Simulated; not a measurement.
# TaAlO4 (C2/m): the host for defect calculations, part 2 of 3

Aim: the runs on the perfect crystal TaAlO4 (C2/m) that a defect calculation needs first.

Plane-wave PAW DFT, PBEsol; relaxation of the host's cell and atoms; PAW set soft_1 (the session's first sound run).

So far: The starting structure; Host cell relaxation.

## 3. Dielectric tensors of the host

The response to a uniform electric field gives the electronic dielectric tensor.

This step: plane-wave PAW DFPT, PBEsol; dielectric tensors, Born charges and zone-centre modes of the host; PAW set soft_1.

eps/input.yaml reads:

```yaml
crystal:
  lattice:
    - [6.0759242334, -1.8910441779, 0.0020323312]
    - [6.0759242334, 1.8910441779, 0.0020323312]
    - [-1.9665711133, 0.0, 6.1454387248]
  atoms:
    - { symbol: Ta, position: [0.1058445036, 0.1058445036, 0.2317198138] }
    - { symbol: Ta, position: [0.8941554964, 0.8941554964, 0.7682801862] }
    - { symbol: Al, position: [0.200893609, 0.200893609, 0.8204205688] }
    - { symbol: Al, position: [0.799106391, 0.799106391, 0.1795794312] }
    - { symbol: O, position: [0.6415177995, 0.6415177995, 0.2022232882] }
    - { symbol: O, position: [0.3584822005, 0.3584822005, 0.7977767118] }
    - { symbol: O, position: [0.0574161671, 0.0574161671, 0.8650551063] }
    - { symbol: O, position: [0.9425838329, 0.9425838329, 0.1349448937] }
    - { symbol: O, position: [0.8588114601, 0.8588114601, 0.4749631812] }
    - { symbol: O, position: [0.1411885399, 0.1411885399, 0.5250368188] }
    - { symbol: O, position: [0.7376969024, 0.7376969024, 0.8577542893] }
    - { symbol: O, position: [0.2623030976, 0.2623030976, 0.1422457107] }
basis:
  ecutwfc: 420
hamiltonian:
  xc: pbesol
  pseudopotentials: { kind: paw, paw: { folder: soft_1 }, xc_functional: pbe }
kpoints:
  mp_grid: { grid: [7, 7, 4] }
scf:
  occupations: { method: fixed }
  max_iter: 100
phonons:
  method: dfpt
  dielectric: true
  rigid_motions: translations
```

Started as:

```console
$ dft run input.yaml --threads 4 --pin off --max-ram 15073MiB --backend cpu --events-out ev --progress --plain --runs-dir out
```

Numbers of over 12 decimals in the logs are rounded to 6 here.

The program printed:

```text
[...]
Crystal: 12 atoms, lattice volume = 141.235 Å³
Basis set: ecut = 420 eV, 2785 PW (Γ), exchange–correlation on 90×90×90 points (8 copies of the dense FFT grid, shifted against one another)
Bands: 52, of which v1, the nominal top of the filled ones, is band 40 counted from 1 (39 counted from 0)
Symmetry: 4 space group operations
k-points: 99 of 196 (irreducible under 1 space group operation, time reversal used)
[...]
SCF iter   1: F=—  HF=-25168.547313 eV  |F-HF|=—  |Δ(HF+E_count)|=         —  Δρ=7.47e-2  dr2=8.32e0  ethr=3.10e-3  ⟨swp⟩=5.0  Hψ=17137  notcnv=0  defer=987
[...]
SCF iter  16: F=-25166.226202 eV  HF=-25166.226202 eV  |F-HF|=4.73e-11  |Δ(HF+E_count)|=  1.02e-10  Δρ=1.83e-7  dr2=4.94e-11  ethr=1.00e-12  ⟨swp⟩=15.4  Hψ=36321  notcnv=0
SCF 1 converged in 16 iterations: F = -25166.226202 eV  dr2 = 4.94e-11
[...]
NSCF: frozen V_eff on 9 k-points
DFPT response loops at Γ: preconditioner auto → Resta (q_TF=auto, 2.482 Å⁻¹)  ε∞=3.8 (no band partly filled); β = 1.00, the filter's whole step (`scf.mixing.beta` (0.50) is not read by the response loops at its default; [...]
SCF converged after 16 iterations
Free energy (F): -25166.226202 eV
[...]
Internal energy: -25166.226202 eV  (E = F + TS)
E sigma→0 (E₀):  -25166.226202 eV
Fermi energy:    6.531784 eV
[...]
--- Band table (eV; the first three rows and the last of 99) ---
[...]
[... further k-points left out ...]
--- Phonons (Γ-DFPT): 18 representative perturbations + reference, on 99 of 196 k-points (Σ response iterations 70) ---
  k mesh reduced under 1 symmetry operation, with k and −k counted as one. Each operation leaves every solved perturbation unchanged. A smaller set is not considered because the run solves the response to a homogeneous field
  ASR residual: 3.377e-4 → 0.000e0 eV/Å²; symmetrization residual: 7.082e-6 eV/Å²
  ASR residual per site (eV/Å²): 1.96e-5 1.96e-5 3.38e-4 3.38e-4 4.92e-5 4.92e-5 9.05e-5 9.05e-5 1.65e-4 1.65e-4 5.62e-5 5.62e-5
  Γ frequencies (cm⁻¹): 0.00 0.00 0.00 93.17 131.68 164.67 199.10 200.29 230.60 247.40 270.64 274.43 301.34 312.04 332.09 336.23 337.50 358.37 383.46 414.67 427.72 445.06 454.28 461.84 492.10 494.17 496.70 538.24 552.75 564.59 691.28 720.17 792.93 803.46 [...]
  ε∞ (high-frequency dielectric tensor):
        3.734143    -0.000000     0.134135
       -0.000000     4.069827    -0.000000
        0.134135    -0.000000     3.921341
  ε⁰ (static dielectric tensor: ions relaxed, cell fixed):
       10.353555     0.000000     0.998697
        0.000000    13.874579    -0.000000
        0.998697    -0.000000    10.209254
  ε⁰ − ε∞ (ionic part):
        6.619412     0.000000     0.864562
        0.000000     9.804752    -0.000000
        0.864562    -0.000000     6.287914
  softest optical mode at Γ: 93.17 cm⁻¹; the repairs (sum rule, projections) moved no ω² at Γ by more than (2.84 cm⁻¹)²
  Born effective charges Z* (e; rows j = field, columns β = displacement):
    site 0:
         4.65612   -0.00000    0.82242
        -0.00000    6.56107   -0.00000
         0.42212   -0.00000    5.27450
    site 1:
         4.65612   -0.00000    0.82242
        -0.00000    6.56107   -0.00000
         0.42212   -0.00000    5.27450
    site 2:
         3.64889    0.00000   -0.41712
        -0.00000    2.89540   -0.00000
         0.00821   -0.00000    3.71142
    site 3:
         3.64889    0.00000   -0.41712
        -0.00000    2.89540   -0.00000
         0.00821   -0.00000    3.71142
    site 4:
        -1.56408   -0.00000    0.05518
         0.00000   -4.98767    0.00000
        -0.05120    0.00000   -1.01782
    site 5:
        -1.56408   -0.00000    0.05518
         0.00000   -4.98767    0.00000
        -0.05120    0.00000   -1.01782
    site 6:
        -3.30432    0.00000   -0.77758
         0.00000   -1.04661    0.00000
        -0.58287    0.00000   -2.23712
    site 7:
        -3.30432    0.00000   -0.77758
         0.00000   -1.04661    0.00000
        -0.58287    0.00000   -2.23712
    site 8:
        -1.00575    0.00000   -0.15261
        -0.00000   -1.10513    0.00000
         0.02567    0.00000   -3.87917
    site 9:
        -1.00575    0.00000   -0.15261
        -0.00000   -1.10513    0.00000
         0.02567    0.00000   -3.87917
    site 10:
        -2.43086   -0.00000    0.46973
[...]
site 11:
[...]
Z* charge neutrality: 8.617e-6 e pre-enforcement
  k-mesh period / interband length: 26.5 Å / 1.22 Å = 21.62 at k = (0.1429, -0.1429, -0.5000), direct gap 4.849 eV — 14 or more, which is no proof of convergence
  optical modes at Γ without the LO–TO term, one row a degenerate level:
      ω (cm⁻¹)  modes    IR ((D/Å)²/amu)
[...]
optical modes at Γ + LO–TO along q̂ = [1.0000, 0.0000, 0.0000]:
      ω (cm⁻¹)  modes    IR ((D/Å)²/amu)
[...]
optical modes at Γ + LO–TO along q̂ = [0.0000, 1.0000, 0.0000]:
      ω (cm⁻¹)  modes    IR ((D/Å)²/amu)
[...]
optical modes at Γ + LO–TO along q̂ = [0.0000, 0.0000, 1.0000]:
      ω (cm⁻¹)  modes    IR ((D/Å)²/amu)
[...]
492.10      1            62.1489
        496.70      1             0.0000
        531.60      1            27.0163
        552.75      1             0.0000
        564.59      1             0.0000
        617.08      1            29.6199
        691.28      1            33.7928
        720.17      1             0.0000
        792.93      1             0.0000
        820.71      1            25.4318
        929.84      1             0.0000
       1034.61      1            66.2991
```

Elapsed: 12 min, on 4 threads of Arm Neoverse V1, shared host; peak memory 3.1 GiB; 48 min of CPU time.

Reading the cycles: dr2 is the Hartree energy of the density residual (eV), the measure of convergence; HF is the Harris–Foulkes estimate of the energy, which meets the free energy F at convergence.

Electronic dielectric tensor:

```
3.73 0.00 0.13
0.00 4.07 0.00
0.13 0.00 3.92
```

Static dielectric tensor:

```
10.35  0.00  1.00
 0.00 13.87  0.00
 1.00  0.00 10.21
```

The principal values of the electronic dielectric tensor are 3.66, 3.99 and 4.07. The principal values of the static dielectric tensor are 9.28, 11.28 and 13.87.

## 4. Primitive cell on a dense mesh

A dense mesh gives the host's converged energy, against which the supercell's sampling is tested.

This step: plane-wave PAW DFT, PBEsol; single point of the host's primitive cell on a dense mesh; PAW set soft_1.

dense/input.yaml, as its differences from eps/input.yaml of step 3:

```diff
@@ -20,2 +20,3 @@
   ecutwfc: 420
+  xc_grid: 2
 hamiltonian:
@@ -24,9 +25,5 @@
 kpoints:
-  mp_grid: { grid: [7, 7, 4] }
+  mp_grid: { grid: [8, 8, 5] }
 scf:
-  occupations: { method: fixed }
-  max_iter: 100
-phonons:
-  method: dfpt
-  dielectric: true
-  rigid_motions: translations
+  occupations: { method: fermi_dirac, width: 0.01 }
+  max_iter: 80
```

The program printed:

```text
[...]
Crystal: 12 atoms, lattice volume = 141.235 Å³
Basis set: ecut = 420 eV, 2785 PW (Γ), exchange–correlation on 90×90×90 points (8 copies of the dense FFT grid, shifted against one another)
Bands: 52, of which v1, the nominal top of the filled ones, is band 40 counted from 1 (39 counted from 0)
Symmetry: 4 space group operations
[...]
k-points: 93 of 320
[...]
SCF iter   1: F=—  HF=-25168.547277 eV  |F-HF|=—  |Δ(HF+E_count)|=         —  Δρ=7.47e-2  dr2=8.32e0  ethr=3.10e-3  ⟨swp⟩=6.0  Hψ=18143  notcnv=0  defer=91
[...]
SCF iter  12: F=-25166.226111 eV  HF=-25166.226111 eV  |F-HF|=2.58e-8  |Δ(HF+E_count)|=   9.76e-7  Δρ=8.27e-6  dr2=9.92e-8  ethr=1.77e-10  ⟨swp⟩=1.1  Hψ=11784  notcnv=0
SCF 1 converged in 12 iterations: F = -25166.226111 eV  dr2 = 9.92e-8
[...]
SCF converged after 12 iterations
Free energy (F): -25166.226111 eV
[...]
Internal energy: -25166.226111 eV  (E = F + TS)
E sigma→0 (E₀):  -25166.226111 eV
Fermi energy:    8.598953 eV
[...]
```

Elapsed: 9.9 s, on 4 threads; peak memory 0.85 GiB; 39 s of CPU time.

## 5. Self-consistent run

This step: plane-wave PAW DFT, PBEsol; single point of the defect-free supercell, a test of its k-points; PAW set soft_1.

System of this step: TaAlO4 (C2/m). The structure is monoclinic, space group C2/m (No. 12). The conventional cell has a = 12.152 Å, b = 3.782 Å, c = 6.452 Å, α = 90.00°, β = 107.73°, γ = 90.00°. Nearest to Ta lie 6 O at 1.81 to 2.26 Å. Al has 6 O at 1.82 to 1.98 Å nearest. Nearest to O lie 2 Ta at 1.96 Å and 1 Al at 1.96 Å. Nearest to O lie 1 Al at 1.85 Å and 2 Ta at 1.89 to 2.26 Å. Nearest to O lie 1 Ta at 1.81 Å and 1 Al at 1.82 Å. O has 3 Al at 1.94 to 1.98 Å and 1 Ta at 2.15 Å nearest. Farther neighbours and most contacts between anions are not listed.

pristine.sampling/input.yaml reads:

```yaml
crystal:
  lattice:
    - [0.0, -7.5641767117, 0.0]
    - [-6.0759242334, 1.8910441779, -0.0020323312]
    - [1.9665711133, 0.0, -6.1454387248]
  atoms:
    - { symbol: Ta, position: [0.4470777482, 0.7883109928, 0.7682801862] }
    - { symbol: Ta, position: [0.0529222518, 0.2116890072, 0.2317198138] }
    - { symbol: Al, position: [0.3995531955, 0.5982127821, 0.1795794312] }
    - { symbol: Al, position: [0.1004468045, 0.4017872179, 0.8204205688] }
    - { symbol: O, position: [0.1792411002, 0.716964401, 0.7977767118] }
    - { symbol: O, position: [0.3207588998, 0.283035599, 0.2022232882] }
    - { symbol: O, position: [0.4712919164, 0.8851676658, 0.1349448937] }
    - { symbol: O, position: [0.0287080836, 0.1148323342, 0.8650551063] }
    - { symbol: O, position: [0.07059427, 0.2823770797, 0.5250368188] }
    - { symbol: O, position: [0.42940573, 0.7176229203, 0.4749631812] }
    - { symbol: O, position: [0.1311515488, 0.5246061953, 0.1422457107] }
    - { symbol: O, position: [0.3688484512, 0.4753938047, 0.8577542893] }
    - { symbol: Ta, position: [0.9470777482, 0.7883109928, 0.7682801862] }
    - { symbol: Ta, position: [0.5529222518, 0.2116890072, 0.2317198138] }
    - { symbol: Al, position: [0.8995531955, 0.5982127821, 0.1795794312] }
    - { symbol: Al, position: [0.6004468045, 0.4017872179, 0.8204205688] }
    - { symbol: O, position: [0.6792411003, 0.716964401, 0.7977767118] }
    - { symbol: O, position: [0.8207588997, 0.283035599, 0.2022232882] }
    - { symbol: O, position: [0.9712919164, 0.8851676658, 0.1349448937] }
    - { symbol: O, position: [0.5287080836, 0.1148323342, 0.8650551063] }
    - { symbol: O, position: [0.57059427, 0.2823770797, 0.5250368188] }
    - { symbol: O, position: [0.92940573, 0.7176229203, 0.4749631812] }
    - { symbol: O, position: [0.6311515488, 0.5246061953, 0.1422457107] }
    - { symbol: O, position: [0.8688484512, 0.4753938047, 0.8577542893] }
basis:
  ecutwfc: 420
  xc_grid: 2
hamiltonian:
  xc: pbesol
  pseudopotentials: { kind: paw, paw: { folder: soft_1 }, xc_functional: pbe }
kpoints:
  mp_grid: { grid: [1, 1, 1], shift: [0.25, 0.25, 0.25] }
scf:
  occupations: { method: fermi_dirac, width: 0.01 }
  max_iter: 80
```

The program printed:

```text
[...]
Crystal: 24 atoms, lattice volume = 282.471 Å³
Basis set: ecut = 420 eV, 5547 PW (Γ), exchange–correlation on 108×90×90 points (8 copies of the dense FFT grid, shifted against one another)
Bands: 104, of which v1, the nominal top of the filled ones, is band 80 counted from 1 (79 counted from 0)
Symmetry: 4 space group operations
[...]
k-points: 1
[...]
SCF iter   1: F=—  HF=-50337.158008 eV  |F-HF|=—  |Δ(HF+E_count)|=         —  Δρ=7.45e-2  dr2=1.65e1  ethr=3.10e-3  ⟨swp⟩=6.0  Hψ=383  notcnv=0  defer=2
[...]
SCF iter  12: F=-50332.547018 eV  HF=-50332.547017 eV  |F-HF|=6.36e-8  |Δ(HF+E_count)|=   1.81e-6  Δρ=7.91e-6  dr2=1.88e-7  ethr=1.77e-10  ⟨swp⟩=1.0  Hψ=243  notcnv=0
SCF 1 converged in 12 iterations: F = -50332.547018 eV  dr2 = 1.88e-7
[...]
SCF converged after 12 iterations
Free energy (F): -50332.547018 eV
[...]
Internal energy: -50332.547018 eV  (E = F + TS)
E sigma→0 (E₀):  -50332.547018 eV
Fermi energy:    8.686710 eV
[...]
```

The job ended after 1.1 s (4 threads; peak memory 0.52 GiB; 3.8 s of CPU time).

This step gave:

```
energy over dense mesh : -0.003950 eV/atom
```

(Part 2 of 3 ends here.)

[Logs are printed without paths, hosts, clocks, repeated set-up lines and the standing remarks that a program may print on its own settings, such as how far it seeks lower states.]

[Hosts, paths, dates, database ids (printed as entryN), source tags and the programs' standing remarks are cut or masked in the printed files.]

[Runs of the host that timed out are not shown.]

[For some hosts the program warned that the k-mesh of the response run may be too coarse for force constants and the static dielectric constant; such warnings are not always shown.]
